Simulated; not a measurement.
**Si_Ca in CaO (Fm-3m), charge +2**

Wanted: the geometry of Si_Ca at charge +2 in CaO (Fm-3m), and the states that it brings. We take a cell of 54 host atoms with 1 Ca taken out and 1 Si put in.

Main program and level: unnamed code; plane-wave PAW DFT, r2SCAN; relaxation and single points of a defect supercell at fixed charge in a uniform background.

## 1. Starting point

The cell holds 54 atoms: 26 Ca, 27 O and 1 Si. Its edges and angles: a = 10.173 Å, b = 10.173 Å, c = 10.173 Å, α = 60.0°, β = 60.0°, γ = 60.0°. It derives from CaO (space group Fm-3m). Nearest the centre at fractional (0.667, 0.667, 0.333): Si51 at 0.00 Å, O28 at 2.40 Å, O44 at 2.40 Å, O32 at 2.40 Å, O34 at 2.40 Å, O46 at 2.40 Å, O50 at 2.40 Å, Ca21 at 3.39 Å. The cell carries charge +2.

The host's dielectric constants go in as inputs: 3.85 for the electrons alone, 16.67 with the ions, computed on the host (DFPT, PBEsol, on the r2SCAN cell), and a cell off the functional's own equilibrium shifts the ionic part.

The cell's shortest repeat is 10.2 Å.

## 2. Relaxation, r2SCAN

Each atom starts 0.05 Å or so off its site in a random direction: a symmetric start keeps its symmetry, and would miss off-centre moves and Jahn–Teller distortions. Forces are taken at one point at (¼, ¼, ¼). The cell holds 2 electrons fewer than the neutral one, with a uniform background that keeps it neutral on the whole.

Input file qp2.relax/input.yaml:

```yaml
crystal:
  lattice:
    - [0.0, 7.19307716, 7.19307716]
    - [7.19307716, 0.0, 7.19307716]
    - [7.19307716, 7.19307716, 0.0]
  atoms:
    - { symbol: Ca, position: [0.0, 0.0, 0.0] }
    - { symbol: O, position: [0.16666667, 0.16666667, 0.16666667] }
    - { symbol: Ca, position: [0.0, 0.0, 0.33333333] }
    - { symbol: O, position: [0.16666667, 0.16666667, 0.5] }
    - { symbol: Ca, position: [0.0, 0.0, 0.66666667] }
    - { symbol: O, position: [0.16666667, 0.16666667, 0.83333333] }
    - { symbol: Ca, position: [0.0, 0.33333333, 0.0] }
    - { symbol: O, position: [0.16666667, 0.5, 0.16666667] }
    - { symbol: Ca, position: [0.0, 0.33333333, 0.33333333] }
    - { symbol: O, position: [0.16666667, 0.5, 0.5] }
    - { symbol: Ca, position: [0.0, 0.33333333, 0.66666667] }
    - { symbol: O, position: [0.16666667, 0.5, 0.83333333] }
    - { symbol: Ca, position: [0.0, 0.66666667, 0.0] }
    - { symbol: O, position: [0.16666667, 0.83333333, 0.16666667] }
    - { symbol: Ca, position: [0.0, 0.66666667, 0.33333333] }
    - { symbol: O, position: [0.16666667, 0.83333333, 0.5] }
    - { symbol: Ca, position: [0.0, 0.66666667, 0.66666667] }
    - { symbol: O, position: [0.16666667, 0.83333333, 0.83333333] }
    - { symbol: Ca, position: [0.33333333, 0.0, 0.0] }
    - { symbol: O, position: [0.5, 0.16666667, 0.16666667] }
    - { symbol: Ca, position: [0.33333333, 0.0, 0.33333333] }
    - { symbol: O, position: [0.5, 0.16666667, 0.5] }
    - { symbol: Ca, position: [0.33333333, 0.0, 0.66666667] }
    - { symbol: O, position: [0.5, 0.16666667, 0.83333333] }
    - { symbol: Ca, position: [0.33333333, 0.33333333, 0.0] }
    - { symbol: O, position: [0.5, 0.5, 0.16666667] }
    - { symbol: Ca, position: [0.33333333, 0.33333333, 0.33333333] }
    - { symbol: O, position: [0.5, 0.5, 0.5] }
    - { symbol: Ca, position: [0.33333333, 0.33333333, 0.66666667] }
    - { symbol: O, position: [0.5, 0.5, 0.83333333] }
    - { symbol: Ca, position: [0.33333333, 0.66666667, 0.0] }
    - { symbol: O, position: [0.5, 0.83333333, 0.16666667] }
    - { symbol: Ca, position: [0.33333333, 0.66666667, 0.33333333] }
    - { symbol: O, position: [0.5, 0.83333333, 0.5] }
    - { symbol: Ca, position: [0.33333333, 0.66666667, 0.66666667] }
    - { symbol: O, position: [0.5, 0.83333333, 0.83333333] }
    - { symbol: Ca, position: [0.66666667, 0.0, 0.0] }
    - { symbol: O, position: [0.83333333, 0.16666667, 0.16666667] }
    - { symbol: Ca, position: [0.66666667, 0.0, 0.33333333] }
    - { symbol: O, position: [0.83333333, 0.16666667, 0.5] }
    - { symbol: Ca, position: [0.66666667, 0.0, 0.66666667] }
    - { symbol: O, position: [0.83333333, 0.16666667, 0.83333333] }
    - { symbol: Ca, position: [0.66666667, 0.33333333, 0.0] }
    - { symbol: O, position: [0.83333333, 0.5, 0.16666667] }
    - { symbol: Ca, position: [0.66666667, 0.33333333, 0.33333333] }
    - { symbol: O, position: [0.83333333, 0.5, 0.5] }
    - { symbol: Ca, position: [0.66666667, 0.33333333, 0.66666667] }
    - { symbol: O, position: [0.83333333, 0.5, 0.83333333] }
    - { symbol: Ca, position: [0.66666667, 0.66666667, 0.0] }
    - { symbol: O, position: [0.83333333, 0.83333333, 0.16666667] }
    - { symbol: Si, position: [0.66666667, 0.66666667, 0.33333333] }
    - { symbol: O, position: [0.83333333, 0.83333333, 0.5] }
    - { symbol: Ca, position: [0.66666667, 0.66666667, 0.66666667] }
    - { symbol: O, position: [0.83333333, 0.83333333, 0.83333333] }
  host:
    repeats: [3, 3, 3]
    atoms:
      - { symbol: Ca, position: [0.0, 0.0, 0.0] }
      - { symbol: O, position: [0.5, 0.5, 0.5] }
total_charge: 2
basis:
  ecutwfc: 500
  xc_grid: 2
hamiltonian:
  xc: r2scan
  pseudopotentials: { kind: paw, paw: { folder: soft_1 } }
kpoints:
  mp_grid: { grid: [1, 1, 1], shift: [0.25, 0.25, 0.25] }
scf:
  occupations: { method: fixed }
  max_iter: 100
output:
  forces: true
  charged_corrections:
    epsilon: 3.85
    static_epsilon: 16.67
    defect_position: [0.666667, 0.666667, 0.333333]
relax:
  f_tol: 0.02
  max_steps: 80
  random_displacement: { amplitude: 0.05, seed: 3766 }
checkpoint:
  write: "../qp2.relax.run"
  compress: false
  write_wavefunctions: true
  write_every: 100000
```

The run is started by

```bash
dft run input.yaml --threads 4 --pin off --max-ram 15073MiB --backend cpu --events-out ev --progress --plain --runs-dir out
```

Numbers of over 12 decimals in the logs are rounded to 6 here.

What it wrote:

```text
[... repeated set-up lines and file paths are left out, and long positions are rounded to six places ...]
Engine: dft, aarch64-unknown-linux-gnu
Pseudopotentials: kind: paw
Pseudopotential: Ca, paw, valence charge 10, recommended cutoff 500 eV (meta_gga), soft_1/Ca.paw
Pseudopotential: O, paw, valence charge 6, recommended cutoff 500 eV (meta_gga), soft_1/O.paw
Pseudopotential: Si, paw, valence charge 4, recommended cutoff 500 eV (meta_gga), soft_1/Si.paw
Functional definition: r2SCAN
  parameter k0 = 0.174
  parameter k1 = 0.065
  parameter a1 = 4.9479
  exchange = r2scan_x(k0 = k0, k1 = k1, a1 = a1)
  correlation = r2scan_c
Crystal: 54 atoms, lattice volume = 744.345 Å³
Basis set: ecut = 500 eV, 18883 PW (Γ), exchange–correlation on 150×150×150 points (8 copies of the dense FFT grid, shifted against one another)
Bands: 266, of which v1, the nominal top of the filled ones, is band 212 counted from 1 (211 counted from 0)
Symmetry: 1 space group operations
k-points: 1
Non-local potential: Ca, projectors of the file, l = 0: 3, l = 1: 2, l = 2: 2
Non-local potential: O, projectors of the file, l = 0: 2, l = 1: 2, l = 2: 1
Non-local potential: Si, projectors of the file, l = 0: 2, l = 1: 2, l = 2: 1
PAW form: soft (Blöchl's): semilocal exchange-correlation on the pseudo side does not see the compensation charge
PAW frozen core: Ca, regenerated for the run's functional (the file was generated under x = pbe(κ = 0.804, μ = 0.219515), c = pbe(β = 0.066725))
PAW frozen core: O, regenerated for the run's functional (the file was generated under x = pbe(κ = 0.804, μ = 0.219515), c = pbe(β = 0.066725))
PAW frozen core: Si, regenerated for the run's functional (the file was generated under x = pbe(κ = 0.804, μ = 0.219515), c = pbe(β = 0.066725))
PAW one-centre angular grid: Ca, 302 points (default); XC on 160 Gauss nodes
PAW one-centre angular grid: O, 302 points (default); XC on 160 Gauss nodes
PAW one-centre angular grid: Si, 302 points (default); XC on 160 Gauss nodes
Initial density: superposition of atomic densities (chi_scale 0.1, normalization cell, long waves kept (reshape's long-wave potential 0.22 eV rms))
Initial wavefunctions: pseudopotential atomic-orbital guess
Functional: x = r2scan, c = r2scan; τ floored in thin density (d = 2e-4 eV/Å³)
SCF iter   1: F=—  HF=-63483.271540 eV  |F-HF|=—  |Δ(HF+E_count)|=         —  Δρ=8.78e-2  dr2=8.07e1  dr2_τ=1.42e0  ethr=3.10e-3  ⟨swp⟩=5.0  Hψ=811  notcnv=0  defer=54
preconditioner: auto → Resta (q_TF=auto, 2.484 Å⁻¹)  ε∞=3.1  [insulator: Δε(μ)=3.118 eV  Ē_g=18.286 eV  n_scr=180 (ndim 8)  ℏωp=26.3 eV  f_vac=0.000  ε∞_Penn≈3.1]
SCF iter   2: F=—  HF=-63468.885341 eV  |F-HF|=—  |Δ(HF+E_count)|=    1.44e1  Δρ=3.80e-2  dr2=1.51e1  dr2_τ=1.41e0  ethr=3.10e-3  ⟨swp⟩=9.0  Hψ=862  notcnv=0  defer=51
SCF iter   3: F=—  HF=-63467.485097 eV  |F-HF|=—  |Δ(HF+E_count)|=    1.40e0  Δρ=1.97e-2  dr2=2.57e0  dr2_τ=2.80e-1  ethr=3.10e-3  ⟨swp⟩=11.0  Hψ=988  notcnv=0  defer=51
SCF iter   4: F=—  HF=-63467.915392 eV  |F-HF|=—  |Δ(HF+E_count)|=   4.30e-1  Δρ=6.97e-3  dr2=3.15e-1  dr2_τ=2.44e-2  ethr=6.06e-4  ⟨swp⟩=6.0  Hψ=659  notcnv=0  defer=52
SCF iter   5: F=—  HF=-63468.005890 eV  |F-HF|=—  |Δ(HF+E_count)|=   9.05e-2  Δρ=3.66e-3  dr2=9.09e-2  dr2_τ=9.45e-3  ethr=7.43e-5  ⟨swp⟩=3.0  Hψ=328  notcnv=0  defer=52
SCF iter   6: F=—  HF=-63467.991824 eV  |F-HF|=—  |Δ(HF+E_count)|=   1.41e-2  Δρ=1.19e-3  dr2=9.06e-3  dr2_τ=9.74e-4  ethr=2.14e-5  ⟨swp⟩=3.0  Hψ=328  notcnv=0  defer=52
SCF iter   7: F=—  HF=-63467.993567 eV  |F-HF|=—  |Δ(HF+E_count)|=   1.74e-3  Δρ=4.32e-4  dr2=1.13e-3  dr2_τ=1.36e-4  ethr=2.14e-6  ⟨swp⟩=2.0  Hψ=393  notcnv=0  defer=52
SCF iter   8: F=—  HF=-63467.993708 eV  |F-HF|=—  |Δ(HF+E_count)|=   1.42e-4  Δρ=2.01e-4  dr2=2.23e-4  dr2_τ=3.56e-5  ethr=2.66e-7  ⟨swp⟩=2.0  Hψ=326  notcnv=0  defer=52
SCF iter   9: F=—  HF=-63467.993716 eV  |F-HF|=—  |Δ(HF+E_count)|=   7.61e-6  Δρ=6.06e-5  dr2=1.80e-5  dr2_τ=1.93e-6  ethr=5.27e-8  ⟨swp⟩=2.0  Hψ=281  notcnv=0  defer=52
SCF iter  10: F=-63467.993718 eV  HF=-63467.993720 eV  |F-HF|=1.95e-6  |Δ(HF+E_count)|=   3.60e-6  Δρ=2.49e-5  dr2=3.87e-6  dr2_τ=4.77e-7  ethr=2.36e-9  ⟨swp⟩=4.0  Hψ=745  notcnv=0
SCF 1 converged in 10 iterations: F = -63467.993718 eV  dr2 = 3.87e-6
  greatest PAW one-centre occupation: 0.995 electrons in one spin orbital (limit 2), on the Ca atom at site 44 (counted from 0), in its partial waves of l = 0
relax step   1: F+E_penalty+E_count = -63467.99371758 eV  Δ(F+E_penalty+E_count) = +0.000e0 eV  max|allowed force component| = 2.731e0 eV/Å  Δτ_max = 0.0000 Å  (10 SCF iters, dr2 threshold 1.00e-5 eV, accepted)
[... the SCF cycles and remarks between the steps are left out from here to the last step ...]
relax step   2: F+E_penalty+E_count = -63471.06209513 eV  Δ(F+E_penalty+E_count) = -3.068e0 eV  max|allowed force component| = 2.073e0 eV/Å  Δτ_max = 0.1949 Å  (7 SCF iters, dr2 threshold 1.00e-4 eV, accepted)
relax step   3: F+E_penalty+E_count = -63472.89336789 eV  Δ(F+E_penalty+E_count) = -1.831e0 eV  max|allowed force component| = 9.440e-1 eV/Å  Δτ_max = 0.1910 Å  (7 SCF iters, dr2 threshold 1.00e-4 eV, accepted)
relax step   4: F+E_penalty+E_count = -63473.07514476 eV  Δ(F+E_penalty+E_count) = -1.818e-1 eV  max|allowed force component| = 2.228e0 eV/Å  Δτ_max = 0.1950 Å  (7 SCF iters, dr2 threshold 1.00e-4 eV, accepted)
relax step   5: F+E_penalty+E_count = -63473.47332220 eV  Δ(F+E_penalty+E_count) = -3.982e-1 eV  max|allowed force component| = 3.821e-1 eV/Å  Δτ_max = 0.1476 Å  (5 SCF iters, dr2 threshold 1.00e-4 eV, accepted)
relax step   6: F+E_penalty+E_count = -63473.50423586 eV  Δ(F+E_penalty+E_count) = -3.091e-2 eV  max|allowed force component| = 2.163e-2 eV/Å  Δτ_max = 0.0310 Å  (5 SCF iters, dr2 threshold 9.12e-6 eV, accepted)
SCF iter   1: F=—  HF=-63473.502673 eV  |F-HF|=—  |Δ(HF+E_count)|=         —  Δρ=3.11e-4  dr2=4.93e-4  dr2_τ=5.69e-3  ethr=1.04e-6  ⟨swp⟩=5.0  Hψ=603  notcnv=0  defer=51
SCF iter   2: F=—  HF=-63473.502936 eV  |F-HF|=—  |Δ(HF+E_count)|=   2.63e-4  Δρ=1.61e-4  dr2=1.51e-4  dr2_τ=1.25e-5  ethr=1.16e-7  ⟨swp⟩=2.0  Hψ=496  notcnv=0  defer=51
SCF iter   3: F=—  HF=-63473.502943 eV  |F-HF|=—  |Δ(HF+E_count)|=   7.16e-6  Δρ=7.29e-5  dr2=2.99e-5  dr2_τ=4.57e-6  ethr=3.57e-8  ⟨swp⟩=2.0  Hψ=405  notcnv=0  defer=47
SCF iter   4: F=—  HF=-63473.504360 eV  |F-HF|=—  |Δ(HF+E_count)|=   1.42e-3  Δρ=1.89e-5  dr2=1.86e-6  dr2_τ=3.26e-7  ethr=7.04e-9  ⟨swp⟩=2.0  Hψ=327  notcnv=0  defer=47
SCF iter   5: F=—  HF=-63473.504361 eV  |F-HF|=—  |Δ(HF+E_count)|=   9.20e-7  Δρ=6.87e-6  dr2=3.17e-7  dr2_τ=3.95e-8  ethr=4.38e-10  ⟨swp⟩=2.0  Hψ=405  notcnv=0  defer=47
SCF iter   6: F=-63473.504361 eV  HF=-63473.504361 eV  |F-HF|=4.25e-8  |Δ(HF+E_count)|=   9.82e-8  Δρ=3.73e-6  dr2=7.63e-8  dr2_τ=1.02e-8  ethr=2.36e-11  ⟨swp⟩=4.0  Hψ=775  notcnv=0
SCF 7 converged in 6 iterations: F = -63473.504361 eV  dr2 = 7.63e-8
relax step   7: F+E_penalty+E_count = -63473.50436087 eV  Δ(F+E_penalty+E_count) = -1.250e-4 eV  max|allowed force component| = 1.269e-2 eV/Å  Δτ_max = 0.0071 Å  (6 SCF iters, accepted)
NSCF: frozen V_eff on 1 k-points
the band table was solved once a step of the walk had ended and its energy, with any forces and stress, was formed, with the checks that follow a solve (1224 applications of the Hamiltonian). They found nothing against the state; [...]
iter 1 solved again at ethr=1.78e-11 eV; its pass at ethr=3.10e-3 eV (dr2=7.55e-8 eV) is discarded
SCF iter   1: F=—  HF=-63473.504361 eV  |F-HF|=—  |Δ(HF+E_count)|=         —  Δρ=3.73e-6  dr2=7.63e-8  dr2_τ=1.02e-8  ethr=1.78e-11  ⟨swp⟩=1.0  Hψ=738  notcnv=0
SCF iter   2: F=-63473.504361 eV  HF=-63473.504361 eV  |F-HF|=2.10e-9  |Δ(HF+E_count)|=   7.27e-9  Δρ=1.23e-6  dr2=7.86e-9  dr2_τ=2.51e-9  ethr=1.78e-11  ⟨swp⟩=4.0  Hψ=744  notcnv=0
SCF 8 converged in 2 iterations: F = -63473.504361 eV  dr2 = 7.86e-9
NSCF: frozen V_eff on 1 k-points
the band table was solved once a step of the walk had ended and its energy, with any forces and stress, was formed, with the checks that follow a solve (880 applications of the Hamiltonian). They found nothing against the state; [...]
SCF converged after 2 iterations
Free energy (F): -63473.504361 eV
Harris-Foulkes:  -63473.504361 eV  (|F-HF|=2.10e-9)
Internal energy: -63473.504361 eV  (E = F + TS)
E sigma→0 (E₀):  -63473.504361 eV
Fermi energy:    7.313046 eV
--- Per-component energies (eV) ---
  E_band       = -2977.658620
  E_kinetic    = 11272.721015
  E_local      = -23704.629574  (includes V_loc(G=0)·N_el)
  E_nonlocal   = 3736.028742
  E_hartree    = 7905.742893
  E_xc         = -5308.573454
  E_vxc        = -7537.877707  (∫ρ·V_xc dr)
  E_paw        = -27609.352399  (= ΣΔE_a)
  E_vpaw       = -3019.134441  (= ΣTr[D̂ρ^β])
  E_aug_tail   = 0.007185  (compensation charges beyond the density's cutoff)
  E_vtau       = 463.738802  (kinetic-family band-sum trace: ∫τ·v_τ [+ j·A + Jᵃ·Aᵃ] dr)
  E_ewald      = -29758.772623
  E_core_change = -6.676147  (= ΣΔE_core)
  E_smearing   = -0.000000  (= −TS)
  E_closure    = -0.000000  (closes the sum)
  E_deformation_potential = 38.148083  (in the stress; not in F)
  Σ components = -63473.504361   (vs F -63473.504361, Δ=0.00e0)
--- Forces (eV/Å), atoms counted from 1 ---
  atom   1  Ca     0.00036673    -0.00053098     0.00073837
  atom   2  O     -0.00049030    -0.00015356     0.00023599
  [... 25 atoms left out ...]
  atom  28  O     -0.01306788    -0.01164071     0.00102728
  [... 3 atoms left out ...]
  atom  32  O      0.00716799    -0.00003583    -0.01010495
  atom  33  Ca     0.00093492    -0.00160114     0.00029819
  atom  34  O     -0.00070898    -0.00763751     0.01301025
  atom  35  Ca    -0.00094696     0.00366836     0.00144320
  [... 8 atoms left out ...]
  atom  44  O      0.00037743     0.00577679    -0.01113344
  atom  45  Ca    -0.00156790    -0.00007490    -0.00037847
  atom  46  O     -0.00668539    -0.00181734     0.01112153
  [... 3 atoms left out ...]
  atom  50  O      0.01175240     0.00975493     0.00107975
  atom  51  Si    -0.00050799     0.00118844     0.00110020
  [... 3 atoms left out ...]
  max |Σ_I F_I| component: 4.89e-2 eV/Å
--- Charged-cell corrections in eV (Makov–Payne, q = +2.000 e, ε = 16.670) ---
  F (periodic)     = -63473.504361  (uncorrected; the corrections below are reported, never added to it)
  E_corr1          = +0.550589  (monopole, q²α_M/2εL)
  F Makov-Payne    = -63472.953772  (F + E_corr1; no measured alignment; for a localised charge, not one spread in a band: unchecked)
  no potential alignment in this run, which stands beside a crystal: run the host's input off dft write-host-input, and read the two finished runs by dft place-levels (neither reads a slab, a wire or a sheet, whose cell leaves a vacuum)
--- Band table (eV) ---
  k-point 0: bands = ["-32.0204", "-31.9785", "-31.9779", "-31.9777", [... 258 left out ...] "15.6688", "15.6693", "15.7091", "15.7554"]
--- Relaxed structure (7 steps of the walk, 7 accepted, 0 SCFs on fresh bases) ---
  F+E_penalty+E_count = -63473.50436087 eV   max|allowed force component| = 1.269e-2 eV/Å
  atoms:
    - { symbol: Ca, position: [0.003435, 0.003717, -0.004152] }
    - { symbol: O, position: [0.167076, 0.167354, 0.163325] }
    [... 25 atoms left out ...]
    - { symbol: O, position: [0.534030, 0.534307, 0.465566] }
    [... 3 atoms left out ...]
    - { symbol: O, position: [0.534095, 0.800423, 0.199223] }
    - { symbol: Ca, position: [0.336970, 0.667254, 0.332289] }
    - { symbol: O, position: [0.533890, 0.800196, 0.465472] }
    - { symbol: Ca, position: [0.336849, 0.667322, 0.662475] }
    [... 8 atoms left out ...]
    - { symbol: O, position: [0.800189, 0.534338, 0.199217] }
    - { symbol: Ca, position: [0.666991, 0.337249, 0.332293] }
    - { symbol: O, position: [0.799990, 0.534116, 0.465495] }
    [... 3 atoms left out ...]
    - { symbol: O, position: [0.800022, 0.800262, 0.199151] }
    - { symbol: Si, position: [0.666993, 0.667285, 0.332381] }
    [... 3 atoms left out ...]
```

Run time: 1.9 min. Hardware: 4 threads of Arm Neoverse V2, shared host; peak memory 1.9 GiB.

The steps of the relaxation:

| step | energy less that of the first step (eV) | largest force component (eV/Å) |
| --- | --- | --- |
| 1 | 0.0000 | 2.7312 |
| 2 | -3.0684 | 2.0726 |
| 3 | -4.8996 | 0.9440 |
| 4 | -5.0814 | 2.2283 |
| 5 | -5.4796 | 0.3821 |
| 6 | -5.5105 | 0.0216 |
| 7 | -5.5106 | 0.0127 |

The atoms that moved most (Å, from the sites as typed, ahead of the random displacement, the mean shift of all atoms taken out):

| atom | dx | dy | dz | length |
| --- | --- | --- | --- | --- |
| O50 | -0.002 | -0.001 | -0.485 | 0.485 |
| O28 | 0.002 | 0.002 | 0.484 | 0.484 |
| O34 | -0.484 | 0.000 | -0.002 | 0.484 |
| O32 | 0.000 | 0.484 | 0.001 | 0.484 |
| O44 | 0.484 | 0.000 | 0.001 | 0.484 |
| O46 | 0.000 | -0.483 | -0.002 | 0.483 |
| Ca29 | 0.001 | 0.000 | -0.045 | 0.045 |
| Ca23 | 0.045 | 0.000 | 0.000 | 0.045 |

The largest force component ends at 0.0127 eV/Å, within the tolerance of 0.02 eV/Å. The energy fell by 5.51 eV, counted from the randomly displaced start.

Neighbours of Si51 at the end:

| atom | distance (Å) |
| --- | --- |
| O28 | 1.913 |
| O34 | 1.913 |
| O50 | 1.913 |
| O32 | 1.914 |
| O46 | 1.914 |
| O44 | 1.914 |
| Ca45 | 3.358 |
| Ca33 | 3.358 |
| Ca39 | 3.358 |
| Ca53 | 3.358 |
| Ca21 | 3.358 |
| Ca15 | 3.358 |
| Ca35 | 3.358 |
| Ca9 | 3.358 |
| Ca47 | 3.358 |
| Ca49 | 3.358 |

Among the atoms that came to bonding distance: O28–Si51 1.91 Å (from 2.40); O32–Si51 1.91 Å (from 2.40); O34–Si51 1.91 Å (from 2.40).

(Continued in part 2 of 2.)

[Logs are printed without paths, hosts, clocks, repeated set-up lines and the standing remarks that a program may print on its own settings, such as how far it seeks lower states.]

[Hosts, paths, dates, database ids (printed as entryN), source tags and the programs' standing remarks are cut or masked in the printed files.]

[A defect's name tells the site on which it was built; relaxed atoms can leave that site.]

[For some hosts the program warned that the k-mesh of the response run may be too coarse for force constants and the static dielectric constant; such warnings are not shown here.]
